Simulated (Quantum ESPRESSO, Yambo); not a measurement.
Planning a run of Yambo 5.3.0 on Mg2Ge (Fm-3m). The input:

```
optics
bss
bse
em1s
dipoles
rim_cut
RandQpts= 1000000
RandGvec= 1 RL
Chimod= "HARTREE"
BSKmod= "SEX"
BSEmod= "resonant"
BSSmod= "d"
BSENGexx= 30 Ry
BSENGBlk= 6 Ry
% BSEQptR
 1 | 1 |
%
% BSEBands
 19 | 25 |
%
% BEnRange
 0 | 7 | eV
%
% BDmRange
 0.1 | 0.1 | eV
%
BEnSteps= 141
% BLongDir
 1 | 0 | 0 |
%
% BndsRnXs
 1 | 146 |
%
NGsBlkXs= 6 Ry
% LongDrXs
 1 | 1 | 1 |
%
% KfnQP_E
 0.575 | 1.0 | 1.0 |
%
WRbsWF
```

The database entry behind the starting cell differs from later determinations by our own check (0.1 to 0.3 % short, probably kX units), so it need not match the best structure at ambient conditions.

```sh
OMP_NUM_THREADS=1 mpirun -n 4 yambo -F bse3.in -J bse3 -C bse3 > bse3.log
```

The stored states that it reads are on a 4×4×4 mesh. Symmetry: Fm-3m, No. 225, cubic system. The conventional cell has a = 6.378 Å, b = 6.378 Å, c = 6.378 Å, α = 90.00°, β = 90.00°, γ = 90.00°. Mg has 4 Ge at 2.76 Å nearest. Ge has 8 Mg at 2.76 Å nearest. Farther neighbours are not listed.

Question: Estimate wall time and host memory on 4 MPI ranks of Arm Neoverse V1, shared host.

It took 2.2 min; on shared hardware allow 65 s to 4.3 min. Peak host memory was 2.4 GiB.

The kernel grows as the square of the matrix size, and full diagonalisation as its cube.

[Paths, hosts, dates, memory and timing lines, banners, echoed tables and standing remarks are left out of the program output.]

[Logs are printed without paths, hosts, clocks, repeated set-up lines and the standing remarks that a program may print on its own settings, such as how far it seeks lower states.]

[Runs of the session that timed out or met a known fault of the program may be left out.]

[Hosts, paths, dates, database ids (printed as entryN), source tags and the programs' standing remarks are cut or masked in the printed files.]

[This study's Quantum ESPRESSO runs used version 7.5.]
